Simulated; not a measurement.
# KFeF3: which magnetic order is lowest

Aim: find out whether KFeF3 carries moments, and which collinear order costs least.

Main program and level: unnamed code; PBEsol with U = 4.5 eV on Fe d; plane-wave spin-polarised DFT, collinear, PAW, self-consistent single point; PAW set soft_1.

## 1. The starting structure

It takes space group Pm-3m (No. 221, cubic). The conventional cell has a = 4.120 Å, b = 4.120 Å, c = 4.120 Å, α = 90.00°, β = 90.00°, γ = 90.00°. K has 12 F at 2.91 Å nearest. Nearest to Fe lie 6 F at 2.06 Å. Nearest to F lie 2 Fe at 2.06 Å and 4 K at 2.91 Å. Farther neighbours and most contacts between anions are not listed.

## 2. Start 1: ferro +

The first start has every moment pointing the same way.

File input.yaml:

```yaml
crystal:
  lattice:
    - [4.1198, 0.0, 0.0]
    - [0.0, 4.1198, 0.0]
    - [0.0, 0.0, 4.1198]
  atoms:
    - { symbol: K, position: [0.5, 0.5, 0.5] }
    - { symbol: Fe, position: [0.0, 0.0, 0.0], spin: 4.0 }
    - { symbol: F, position: [0.5, 0.0, 0.0] }
    - { symbol: F, position: [0.0, 0.5, 0.0] }
    - { symbol: F, position: [0.0, 0.0, 0.5] }
magnetization:
  spin_polarized: true
kpoints:
  mp_grid: { grid: [8, 8, 8] }
hamiltonian:
  xc: pbesol
  hubbard:
    sites: [{ species: Fe, l: d, u_eff: 4.5 }]
    projectors: ortho-atomic
  pseudopotentials: { kind: paw, paw: { folder: soft_1 }, xc_functional: pbe }
scf:
  occupations: { method: fermi_dirac, width: 0.05 }
checkpoint:
  write: ground.run
  compress: false
  write_wavefunctions: false
  write_every: 100000
```

The run is started by

```console
$ dft run input.yaml --threads 4 --pin off --max-ram 8192MiB --backend cpu --events-out ev --progress --plain --runs-dir out
```

Numbers of over 12 decimals in the logs are rounded to 6 here.

Output:

```text
Engine: dft, x86_64-unknown-linux-gnu
Pseudopotentials: kind: paw
Pseudopotential: K, paw, valence charge 9, recommended cutoff 420 eV (normal), soft_1/K.paw
Pseudopotential: Fe, paw, valence charge 16, recommended cutoff 420 eV (normal), soft_1/Fe.paw
Pseudopotential: F, paw, valence charge 7, recommended cutoff 420 eV (normal), soft_1/F.paw
Functional definition: PBEsol
  exchange = pbesol_x
  correlation = pbesol_c
Crystal: 5 atoms, lattice volume = 69.924 Å³
Basis set: ecut = 420 eV, 1357 PW (Γ)
Bands: 30, of which v1, the nominal top of the filled ones, is band 23 counted from 1 (22 counted from 0)
Symmetry: 48 space group operations
Space group: Pm-3m (ITA 221), of the structure as read, at distance tolerance 4.1e-5 Å
Magnetic group: BNS 221.92 (UNI 1594), of the structure as read, at distance tolerance 4.1e-5 Å
k-points: 35 of 512
Non-local potential: K, projectors of the file, l = 0: 3, l = 1: 2, l = 2: 2
Non-local potential: Fe, projectors of the file, l = 0: 3, l = 1: 2, l = 2: 3, l = 3: 1
Non-local potential: F, projectors of the file, l = 0: 2, l = 1: 2, l = 2: 1
PAW form: soft (Blöchl's): semilocal exchange-correlation on the pseudo side does not see the compensation charge
PAW frozen core: K, regenerated for the run's functional, and the local potential with it (the file was generated under x = pbe(κ = 0.804, μ = 0.219515), c = pbe(β = 0.066725))
PAW frozen core: Fe, regenerated for the run's functional, and the local potential with it (the file was generated under x = pbe(κ = 0.804, μ = 0.219515), c = pbe(β = 0.066725))
PAW frozen core: F, regenerated for the run's functional, and the local potential with it (the file was generated under x = pbe(κ = 0.804, μ = 0.219515), c = pbe(β = 0.066725))
PAW one-centre angular grid: K, 110 points (default); XC on 64 Gauss nodes
PAW one-centre angular grid: Fe, 590 points (default); XC on 64 Gauss nodes
PAW one-centre angular grid: F, 110 points (default); XC on 64 Gauss nodes
Initial density: superposition of atomic densities (chi_scale 0.1, normalization cell, long waves kept (reshape's long-wave potential 0.00 eV rms))
Starting moments: Σ|m| = 4 μB on 1 of 5 sites
Initial wavefunctions: pseudopotential atomic-orbital guess
Functional: x = pbesol(κ = 0.804, μ = 0.123457), c = pbesol(β = 0.046)
SCF iter   1: F=—  HF=-8382.150826 eV  |F-HF|=—  |Δ(HF+E_count)|=         —  Δρ=4.10e-1 (↑1.57e-1 ↓4.10e-1)  dr2=1.93e2  dr2_m=1.58e1  M=1.182 μB ∫|m|=1.187 μB  β_m=0.30  ethr=3.10e-3  ⟨swp⟩=6.3  Hψ=8923  notcnv=0
preconditioner: auto → Kerker (q_TF=auto, 2.544 Å⁻¹)  [metal: Δε(μ)=0.009 eV  Ē_g=13.532 eV  σ=0.050 eV  W_gap=0.05  n_scr=18 (ndim 8)  ℏωp=26.6 eV  f_vac=0.013  D(μ)=9.23/eV (n_scr^D=146)]
spin=Collinear: Kerker preconditioning applied to the charge; magnetization (m = ρ↑ − ρ↓) channel mixes plain (no charge-response kernel on spin).
SCF iter   2: F=—  HF=-8368.580863 eV  |F-HF|=—  |Δ(HF+E_count)|=    1.36e1  Δρ=9.65e-2 (↑5.49e-2 ↓9.65e-2)  dr2=6.59e0  dr2_m=1.21e0  M=4.111 μB ∫|m|=4.117 μB  β_m=1.00  ethr=3.10e-3  ⟨swp⟩=4.0  Hψ=6234  notcnv=0  defer=76
SCF iter   3: F=—  HF=-8366.670925 eV  |F-HF|=—  |Δ(HF+E_count)|=    1.91e0  Δρ=3.13e-2 (↑2.98e-2 ↓3.13e-2)  dr2=1.69e0  dr2_m=2.97e-3  M=4.004 μB ∫|m|=4.015 μB  β_m=1.00  ethr=3.10e-3  ⟨swp⟩=2.8  Hψ=4840  notcnv=0  defer=63
SCF iter   4: F=—  HF=-8367.041258 eV  |F-HF|=—  |Δ(HF+E_count)|=   3.70e-1  Δρ=1.78e-2 (↑1.78e-2 ↓1.29e-2)  dr2=5.87e-1  dr2_m=1.60e-2  M=4.000 μB ∫|m|=4.008 μB  β_m=0.30  ethr=3.10e-3  ⟨swp⟩=2.6  Hψ=4719  notcnv=0  defer=83
Mixer restart at iter 4: flushing history
spin-set hold released at iteration 4 (site moments contracting): the magnetisation degrees of freedom join the quasi-Newton model from the next iteration; the mixer history was flushed
SCF iter   5: F=—  HF=-8367.013743 eV  |F-HF|=—  |Δ(HF+E_count)|=   2.75e-2  Δρ=7.31e-3 (↑7.31e-3 ↓6.11e-3)  dr2=2.02e-1  dr2_m=5.57e-3  M=4.000 μB ∫|m|=4.013 μB  β_m=0.46  ethr=1.28e-3  ⟨swp⟩=2.4  Hψ=4068  notcnv=0  defer=101
SCF iter   6: F=—  HF=-8367.150176 eV  |F-HF|=—  |Δ(HF+E_count)|=   1.36e-1  Δρ=4.76e-3 (↑3.96e-3 ↓4.76e-3)  dr2=9.89e-2  dr2_m=1.72e-3  M=4.000 μB ∫|m|=4.017 μB  β_m=0.65  ethr=4.40e-4  ⟨swp⟩=3.0  Hψ=3789  notcnv=0  defer=103
SCF iter   7: F=—  HF=-8367.148455 eV  |F-HF|=—  |Δ(HF+E_count)|=   1.72e-3  Δρ=1.80e-3 (↑1.78e-3 ↓1.80e-3)  dr2=2.22e-2  dr2_m=3.30e-5  M=4.000 μB ∫|m|=4.019 μB  β_m=0.83  ethr=2.15e-4  ⟨swp⟩=3.1  Hψ=3803  notcnv=0  defer=103
SCF iter   8: F=—  HF=-8367.143457 eV  |F-HF|=—  |Δ(HF+E_count)|=   5.00e-3  Δρ=1.03e-3 (↑7.39e-4 ↓1.03e-3)  dr2=3.19e-3  dr2_m=7.93e-5  M=4.000 μB ∫|m|=4.017 μB  β_m=0.91  ethr=4.82e-5  ⟨swp⟩=2.8  Hψ=3557  notcnv=0  defer=101
SCF iter   9: F=—  HF=-8367.142583 eV  |F-HF|=—  |Δ(HF+E_count)|=   8.74e-4  Δρ=6.80e-4 (↑6.80e-4 ↓6.50e-4)  dr2=7.18e-4  dr2_m=1.12e-6  M=4.000 μB ∫|m|=4.017 μB  β_m=0.82  ethr=6.95e-6  ⟨swp⟩=2.4  Hψ=3825  notcnv=0  defer=100
[...]
SCF 1 converged in 13 iterations: F = -8367.142425 eV  dr2 = 2.24e-8
  greatest PAW one-centre occupation: 1.003 electrons in one spin orbital (limit 2), on the Fe atom at site 1 (counted from 0), in its partial waves of l = 1
Symmetry: 12 space group operations
k-points: 65 of 512
Initial density: read from a saved state, or passed on in memory by an earlier SCF of this step, an earlier step, the calling program or the single point that the run made first
Starting moments: Σ|m| = 4 μB on 1 of 5 sites; this step starts from the density that it was given
[...]
preconditioner: auto → Resta (q_TF=auto, 2.544 Å⁻¹)  ε∞=4.0  [insulator: Δε(μ)=2.743 eV  Ē_g=15.454 eV  σ=0.050 eV  W_gap=1.00  n_scr=18 (ndim 8)  ℏωp=26.6 eV  f_vac=0.072  D(μ)=0.00/eV (n_scr^D=0)  ε∞_Penn≈4.0]
spin=Collinear: Resta preconditioning applied to the charge; magnetization (m = ρ↑ − ρ↓) channel mixes plain (no charge-response kernel on spin).
[...]
SCF 2 converged in 7 iterations: F = -8368.330413 eV  dr2 = 4.39e-9
Symmetry: 8 space group operations
k-points: 105 of 512
[...]
preconditioner: auto → Resta (q_TF=auto, 2.544 Å⁻¹)  ε∞=4.0  [insulator: Δε(μ)=2.743 eV  Ē_g=15.453 eV  σ=0.050 eV  W_gap=1.00  n_scr=18 (ndim 8)  ℏωp=26.6 eV  f_vac=0.072  D(μ)=0.00/eV (n_scr^D=0)  ε∞_Penn≈4.0]
spin=Collinear: Resta preconditioning applied to the charge; magnetization (m = ρ↑ − ρ↓) channel mixes plain (no charge-response kernel on spin).
[...]
SCF 3 converged in 7 iterations: F = -8368.349221 eV  dr2 = 6.86e-10
[...]
SCF iter   1: F=—  HF=-8368.349221 eV  |F-HF|=—  |Δ(HF+E_count)|=         —  Δρ=9.86e-7 (↑9.72e-7 ↓9.86e-7)  dr2=8.32e-10  dr2_m=2.38e-10  M=4.000 μB ∫|m|=4.007 μB  β_m=0.30  ethr=2.18e-7  ⟨swp⟩=3.0  Hψ=41367  notcnv=0
eigensolver tolerance schedule: the retry pair's looser diagonalisation over-reported the residual by 120576.92 of it (diagonalisation noise at an unbounded share of the residual, at the tolerance the schedule requests for it); recorded, not acted on — ethr = c·dr2/N_el stays at c = 1.0e-1
preconditioner: auto → Resta (q_TF=auto, 2.544 Å⁻¹)  ε∞=4.0  [insulator: Δε(μ)=2.785 eV  Ē_g=15.437 eV  σ=0.050 eV  W_gap=1.00  n_scr=18 (ndim 8)  ℏωp=26.6 eV  f_vac=0.072  D(μ)=0.00/eV (n_scr^D=0)  ε∞_Penn≈4.0]
spin=Collinear: Resta preconditioning applied to the charge; magnetization (m = ρ↑ − ρ↓) channel mixes plain (no charge-response kernel on spin).
SCF iter   2: F=—  HF=-8368.349221 eV  |F-HF|=—  |Δ(HF+E_count)|=   6.65e-8  Δρ=6.93e-7 (↑4.90e-7 ↓6.93e-7)  dr2=1.39e-10  dr2_m=1.71e-10  M=4.000 μB ∫|m|=4.007 μB  β_m=0.40  ethr=1.81e-12  ⟨swp⟩=6.0  Hψ=24620  notcnv=0
SCF iter   3: F=-8368.349221 eV  HF=-8368.349221 eV  |F-HF|=7.28e-12  |Δ(HF+E_count)|=  2.55e-11  Δρ=3.36e-7 (↑3.28e-7 ↓3.36e-7)  dr2=2.97e-11  dr2_m=6.05e-11  M=4.000 μB ∫|m|=4.007 μB  ethr=1.00e-12  ⟨swp⟩=1.0  Hψ=14912  notcnv=0
SCF 4 converged in 3 iterations: F = -8368.349221 eV  dr2 = 2.97e-11
Symmetry: 4 space group operations
k-points: 170 of 512
Initial wavefunctions: those read from a saved state, or passed on in memory by an earlier step or the calling program
iter 1 solved again at ethr=1.00e-12 eV; its pass at ethr=2.17e-6 eV (dr2=3.00e-11 eV) is discarded
SCF iter   1: F=—  HF=-8368.349221 eV  |F-HF|=—  |Δ(HF+E_count)|=         —  Δρ=3.35e-7 (↑3.27e-7 ↓3.35e-7)  dr2=3.00e-11  dr2_m=6.02e-11  M=4.000 μB ∫|m|=4.007 μB  ethr=1.00e-12  ⟨swp⟩=1.0  Hψ=49983  notcnv=0
spin=Collinear: Resta preconditioning applied to the charge; magnetization (m = ρ↑ − ρ↓) channel mixes plain (no charge-response kernel on spin).
SCF iter   2: F=—  HF=-8368.349221 eV  |F-HF|=—  |Δ(HF+E_count)|=  9.77e-10  Δρ=1.31e-5 (↑8.56e-6 ↓1.31e-5)  dr2=1.03e-7  dr2_m=2.75e-8  M=4.000 μB ∫|m|=4.007 μB  ethr=2.17e-6  ⟨swp⟩=1.0  Hψ=34329  notcnv=0
SCF iter   3: F=-8368.349221 eV  HF=-8368.349221 eV  |F-HF|=7.05e-9  |Δ(HF+E_count)|=   1.13e-9  Δρ=2.75e-6 (↑2.75e-6 ↓2.04e-6)  dr2=7.21e-9  dr2_m=5.69e-10  M=4.000 μB ∫|m|=4.007 μB  ethr=2.17e-10  ⟨swp⟩=1.0  Hψ=23648  notcnv=0
an SCF along what the orbitals of the run's state read of its open shells (or to have them read: on a GPU, or by another smearing), with 44 of the crystal's symmetry operations given up (170 k-points in place of 35), reached no lower state that the run goes on to. This is no proof of a minimum
k-points: 150 of 512
iter 1 solved again at ethr=1.00e-12 eV; its pass at ethr=2.17e-6 eV (dr2=3.00e-11 eV) is discarded
SCF iter   1: F=—  HF=-8368.349221 eV  |F-HF|=—  |Δ(HF+E_count)|=         —  Δρ=3.35e-7 (↑3.27e-7 ↓3.35e-7)  dr2=3.00e-11  dr2_m=6.02e-11  M=4.000 μB ∫|m|=4.007 μB  ethr=1.00e-12  ⟨swp⟩=1.0  Hψ=44141  notcnv=0
spin=Collinear: Resta preconditioning applied to the charge; magnetization (m = ρ↑ − ρ↓) channel mixes plain (no charge-response kernel on spin).
SCF iter   2: F=-8368.349221 eV  HF=-8368.349221 eV  |F-HF|=8.96e-9  |Δ(HF+E_count)|=   1.72e-7  Δρ=5.92e-6 (↑3.55e-6 ↓5.92e-6)  dr2=2.81e-8  dr2_m=4.22e-9  M=4.000 μB ∫|m|=4.007 μB  ethr=2.17e-10  ⟨swp⟩=2.0  Hψ=37098  notcnv=0
an SCF along what the orbitals of the run's state read of its open shells (or to have them read: on a GPU, or by another smearing), with 44 of the crystal's symmetry operations given up (150 k-points in place of 35), reached no lower state that the run goes on to. This is no proof of a minimum
SCF converged after 3 iterations
Magnetization: 4.0000 μB (25.0000 up, 21.0000 down)
Absolute magnetization: 4.0073 μB (∫|ρ↑−ρ↓|, with the PAW one-centre terms)
Spin contamination: 0.0042 ħ² per cell (⟨S²⟩ above its minimum at these occupations)
Per-site moments (μB) at R_I (Å): [(-0.000227592, 1.201670), (3.457972, 0.84970875), (0.055656, 0.84970875), (0.046793, 0.84970875), (0.055656, 0.84970875)]
Free energy (F): -8368.349221 eV
Harris-Foulkes:  -8368.349221 eV  (|F-HF|=7.28e-12)
Internal energy: -8368.349221 eV  (E = F + TS)
E sigma→0 (E₀):  -8368.349221 eV
Fermi energy:    7.655560 eV
--- Per-component energies (eV) ---
  E_band       = -570.891481
  E_kinetic    = 1166.698166
  E_local      = -5539.658481  (includes V_loc(G=0)·N_el)
  E_nonlocal   = 578.973831
  E_hartree    = 2203.187697
  E_xc         = -467.374245
  E_vxc        = -594.485030  (∫ρ·V_xc dr)
  E_hubbard    = 0.518817  (on-site DFT+U / exact-exchange correction)
  E_vhub       = -12.944859  (the Hubbard potential's part of the band-sum identity)
  E_paw        = -2710.796213  (= ΣΔE_a)
  E_vpaw       = -575.851812  (= ΣTr[D̂ρ^β])
  E_aug_tail   = 0.001018  (compensation charges beyond the density's cutoff)
  E_ewald      = -3600.314225
  E_core_change = 0.414415  (= ΣΔE_core)
  E_smearing   = -0.000000  (= −TS)
  E_closure    = -0.000000  (closes the sum)
  Σ components = -8368.349221   (vs F -8368.349221, Δ=0.00e0)
--- Band table (eV; the first three rows and the last of 210) ---
  k-point 0 ↑: bands = [... 19 lower, 2.3659, 2.5026, 2.5795, 2.5878, 2.6362, 2.8937, 8.9938, 12.9155, ... 3 higher]
  k-point 1 ↑: bands = [... 19 lower, 2.4044, 2.5171, 2.5175, 2.6266, 2.9586, 3.0905, 9.2713, 13.0395, ... 3 higher]
  k-point 2 ↑: bands = [... 19 lower, 2.3392, 2.4662, 2.5551, 2.8197, 3.3972, 3.4846, 10.0261, 13.2686, ... 3 higher]
  k-point 104 ↓: bands = [... 19 lower, 3.0635, 6.2090, 10.2314, 10.3217, 11.4836, 12.1967, 13.0238, 13.0740, ... 3 higher]
Occupation matrices written to <dir>
```

Elapsed: 68 s, on 4 threads of INTEL XEON PLATINUM 8581C at 2.10GHz (Emerald Rapids), shared host; peak memory 1.9 GiB.

Site moment by atom:

```
atom  site moment (μB)
  K1              0.00
 Fe2              3.46
  F3              0.06
  F4              0.05
  F5              0.06
```

The run ends ferromagnetic, with moments up to 3.46 μB.

## 3. Order 2, typed as antiferro q=(1/2,1/2,1/2) +−

Wavevectors q are in fractions of the reciprocal vectors of the first cell as typed.

Now an order with opposed moments, at the same cutoff and smearing.

To compare like with like, the orbital state of the lowest run so far is carried over.

This order needs a doubled cell of 10 atoms.

File input.yaml:

```yaml
crystal:
  lattice:
    - [8.2396, 0.0, 0.0]
    - [4.1198, 4.1198, 0.0]
    - [4.1198, 0.0, 4.1198]
  atoms:
    - { symbol: K, position: [0.75, 0.5, 0.5] }
    - { symbol: K, position: [0.25, 0.5, 0.5] }
    - { symbol: Fe, position: [0.0, 0.0, 0.0], spin: 4.0 }
    - { symbol: Fe, position: [0.5, 0.0, 0.0], spin: -4.0 }
    - { symbol: F, position: [0.25, 0.0, 0.0] }
    - { symbol: F, position: [0.75, 0.0, 0.0] }
    - { symbol: F, position: [0.75, 0.5, 0.0] }
    - { symbol: F, position: [0.25, 0.5, 0.0] }
    - { symbol: F, position: [0.75, 0.0, 0.5] }
    - { symbol: F, position: [0.25, 0.0, 0.5] }
magnetization:
  spin_polarized: true
kpoints:
  mp_grid: { grid: [4, 8, 8] }
hamiltonian:
  xc: pbesol
  hubbard:
    occupation_matrices:
      a1_more:
        matrix:
          - [0.996, 0.0, 0.0, 0.0, 0.0]
          - [0.0, 0.998, 0.0, 0.0, 0.0]
          - [0.0, 0.0, 0.998, 0.0, 0.0]
          - [0.0, 0.0, 0.0, 0.996, 0.0]
          - [0.0, 0.0, 0.0, 0.0, 0.998]
      a1_less:
        matrix:
          - [0.0853, 0.002, 0.0, -0.0022, 0.0]
          - [0.002, 0.0306, 0.0, 0.0035, 0.0]
          - [0.0, 0.0, 0.5133, 0.0, -0.4814]
          - [-0.0022, 0.0035, 0.0, 0.0828, 0.0]
          - [0.0, 0.0, -0.4814, 0.0, 0.5133]
    sites:
      - { site: 2, l: d, u_eff: 4.5, starting_ns: [{ spin: up, occupation_matrix: a1_more }, { spin: down, occupation_matrix: a1_less }] }
      - { site: 3, l: d, u_eff: 4.5, starting_ns: [{ spin: up, occupation_matrix: a1_less }, { spin: down, occupation_matrix: a1_more }] }
    projectors: ortho-atomic
  pseudopotentials: { kind: paw, paw: { folder: soft_1 }, xc_functional: pbe }
scf:
  occupations: { method: fermi_dirac, width: 0.05 }
  lower_state_search: "off"
checkpoint:
  write: ground.run
  compress: false
  write_wavefunctions: false
  write_every: 100000
output:
  write_density: true
  write_potential: true
  elf: true
  volumetric_format: npy
```

Output:

```text
Warning: crystal.symmetry: narrowed to the stabiliser of the occupation matrices — unitary ops 48 → 4, anti-unitary 48 → 4; lowered by the specified shells (site 2, l: d), (site 3, l: d); largest admitted image defect 4.4e-16, smallest excluded 3.1e-5 — at a rounding scale rather than a splitting's, so precision (not physics) most likely lowered the group: (i) a fixed point transcribed at too few decimals — re-emit the block at full precision (to 7 decimals or more, rounded to nearest) from a symmetrised source (a converged report's `n_mat` / `n_mat_spinor`) (of a frozen-density pass: in the run whose state it reads); [rest of the remark cut]
[...]
Crystal: 10 atoms, lattice volume = 139.849 Å³
Basis set: ecut = 420 eV, 2733 PW (Γ)
Bands: 60, of which v1, the nominal top of the filled ones, is band 46 counted from 1 (45 counted from 0)
Symmetry: 4 space group operations
k-points: 86 of 256
[...]
Starting moments: Σ|m| = 8 μB on 2 of 10 sites
[...]
SCF iter   1: F=—  HF=-16763.474271 eV  |F-HF|=—  |Δ(HF+E_count)|=         —  Δρ=2.90e-1 (↑2.90e-1 ↓2.90e-1)  dr2=3.41e2  dr2_m=2.58e1  M=0.000 μB ∫|m|=1.916 μB  β_m=0.30  ethr=3.10e-3  ⟨swp⟩=6.9  Hψ=20813  notcnv=0  defer=58
[...]
SCF iter  13: F=-16736.784352 eV  HF=-16736.784352 eV  |F-HF|=4.92e-9  |Δ(HF+E_count)|=   2.29e-8  Δρ=1.22e-6 (↑1.22e-6 ↓1.22e-6)  dr2=7.75e-9  dr2_m=2.40e-11  M=0.000 μB ∫|m|=7.685 μB  ethr=1.09e-10  ⟨swp⟩=3.0  Hψ=9759  notcnv=0
SCF 1 converged in 13 iterations: F = -16736.784352 eV  dr2 = 7.75e-9
[...]
SCF converged after 13 iterations
Magnetization: 0.0000 μB (46.0000 up, 46.0000 down)
Absolute magnetization: 7.6890 μB (∫|ρ↑−ρ↓|, with the PAW one-centre terms)
[...]
Per-site moments (μB) at R_I (Å): [(-3.7646777270365906e-17, 1.201670), (3.764677727036591e-17, 1.201670), (3.431420, 0.84970875), (-3.431420, 0.84970875), (-4.2428643676374807e-16, 0.84970875), (7.458787390724308e-16, 0.84970875), (-4.9542097305995547e-17, 0.84970875), (4.9542097305995343e-17, 0.84970875), (-6.535982214586794e-17, 0.84970875), (6.544710406668974e-17, 0.84970875)]
Free energy (F): -16736.784352 eV
[...]
Internal energy: -16736.784352 eV  (E = F + TS)
E sigma→0 (E₀):  -16736.784352 eV
Fermi energy:    7.655969 eV
[...]
--- Specified on-site occupations, and those of the state reported ---
  electrons in the specified blocks: 12.4226 specified, 12.4575 found
  site 2 (l=d) ↓: largest change of an orbital's occupation 0.0090; electrons 1.2253 specified, 1.2432 found; spectral distance 0.0121
  site 3 (l=d) ↑: largest change of an orbital's occupation 0.0090; electrons 1.2253 specified, 1.2432 found; spectral distance 0.0121
[...]
--- Band table (eV; the first three rows and the last of 172) ---
  k-point 0 ↑: bands = [... 42 lower, 3.5204, 4.0365, 4.4208, 5.8272, 9.2387, 9.8709, 9.9874, 10.8160, ... 10 higher]
  k-point 1 ↑: bands = [... 42 lower, 3.5973, 4.0636, 4.4251, 5.8192, 9.5039, 9.8728, 9.9905, 10.7525, ... 10 higher]
  k-point 2 ↑: bands = [... 42 lower, 3.7448, 4.0098, 4.4026, 5.8102, 9.8640, 10.0031, 10.1240, 10.7219, ... 10 higher]
  k-point 85 ↓: bands = [... 42 lower, 3.9668, 4.0536, 4.3166, 5.8187, 9.8316, 10.0261, 10.5710, 11.1415, ... 10 higher]
Occupation matrices written to <dir>
```

Run time: 11 s. Hardware: 4 threads; peak memory 1.3 GiB.

Site moment by atom:

```
atom  site moment (μB)
  K1              0.00
  K2              0.00
 Fe3              3.43
 Fe4             -3.43
  F5              0.00
  F6              0.00
  F7              0.00
  F8              0.00
  F9              0.00
 F10              0.00
```

The run ends antiferromagnetic, with moments up to 3.43 μB, 8.59 meV an atom below the first run in free energy.

(Part 1 of 2 ends here.)

[Logs and program files are shortened in this print: banners, set-up blocks, solver, clock and traceback lines can be left out without a mark of their own.]

[Logs are printed without paths, hosts, clocks, repeated set-up lines and the standing remarks that a program may print on its own settings, such as how far it seeks lower states.]

[Hosts, paths, dates, database ids (printed as entryN), source tags and the programs' standing remarks are cut or masked in the printed files.]

[Where a cell is said to come from a database of computed structures, the database is the Materials Project.]
